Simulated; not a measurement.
# NbH, mode at q = (0, -0.5, 0) of 126.7i cm⁻¹, pattern of space group no. 15: energy from the parent against largest atomic shift, fitted and tested on a withheld row

System: NbH, mode at q = (0, -0.5, 0) of 126.7i cm⁻¹, pattern of space group no. 15, 2 Nb and 2 H in the cell. Cell as run: a = 2.979, b = 2.979, c = 5.047 Å, angles 100.4, 79.6, 115.8°, 4 atoms. From the study “NbH (I4/mmm): a soft mode frozen in”.

Method: DFT PBEsol, scalar-relativistic, plane waves, norm-conserving pseudopotentials. Settings shared by all rows: cutoff 1115.67 eV, Methfessel-Paxton occupations, smearing width 0.15 eV. How so shallow a well moves with the k mesh was not tested. Each path keeps the symmetry of its pattern, so a lower phase may lie along a pattern not tried. The q mesh stands for a supercell only 6.0 Å across, so branches between the solved wavevectors are rough.

Results; the value marked ? is withheld:

```
largest atomic shift (Å)  energy from the parent (meV/atom)
                       0                              0.000
                    0.04                             -0.036
                    0.08                             -0.119
                    0.14                             -0.162
                    0.22                                  ?
                    0.32                              5.156
```

Choose a law, fit it, and give the withheld energy from the parent (largest atomic shift = 0.22 Å).

**Law.** Measured from the parent, where it is zero, the energy is expanded in even powers of the amplitude, as for a mode whose two signs are alike. In symbols, E = c2 u² + c4 u⁴ + c6 u⁶, with energy from the parent in meV/atom.

**Fit.** Least squares on 4 rows gives c2 = -23.7095, c4 = 803.299 and c6 = -781.711.

```
largest atomic shift (Å)  computed      fit  computed − fit
                    0.04    -0.036  -0.0359         -0.0001
                    0.08    -0.119  -0.1190          0.0000
                    0.14    -0.162  -0.1620          0.0000
                    0.32     5.156   5.1560          0.0000
```

The quadratic term is negative, so the parent is unstable along this mode; the fit's minimum lies at u = 0.123 Å, 0.178 meV/atom down.

**Prediction.** At largest atomic shift = 0.22 Å the law predicts 0.6456 meV/atom. The computed value is 0.626 meV/atom, 0.0196 below the prediction. The row lies between fitted rows, so this is an interpolation.

Wall times in the study that this comes from, which may hold more runs than are used here (PBEsol, NbH, cutoff 1115.7 eV), all on 4 threads of Arm Neoverse N1, shared host:

| run | atoms | k-mesh | q-mesh | runs | wall time |
| --- | --- | --- | --- | --- | --- |
| SCF | 2 | 8×8×8 | – | 1 | 3.2 s |
| cell relaxation | 2 | 16×16×16 | – | 2 | 54 to 82 s each |
| DFPT phonons | 2 | 16×16×16 | – | 1 | 1.8 min |
| DFPT phonons | 2 | 16×16×16 | 2×2×2 | 1 | 6.5 min |
| SCF | 4 | 14×14×8 | – | 6 | 26 to 34 s each |

[Logs are printed without paths, hosts, clocks, repeated set-up lines and the standing remarks that a program may print on its own settings, such as how far it seeks lower states.]

[Hosts, paths, dates, database ids (printed as entryN), source tags and the programs' standing remarks are cut or masked in the printed files.]
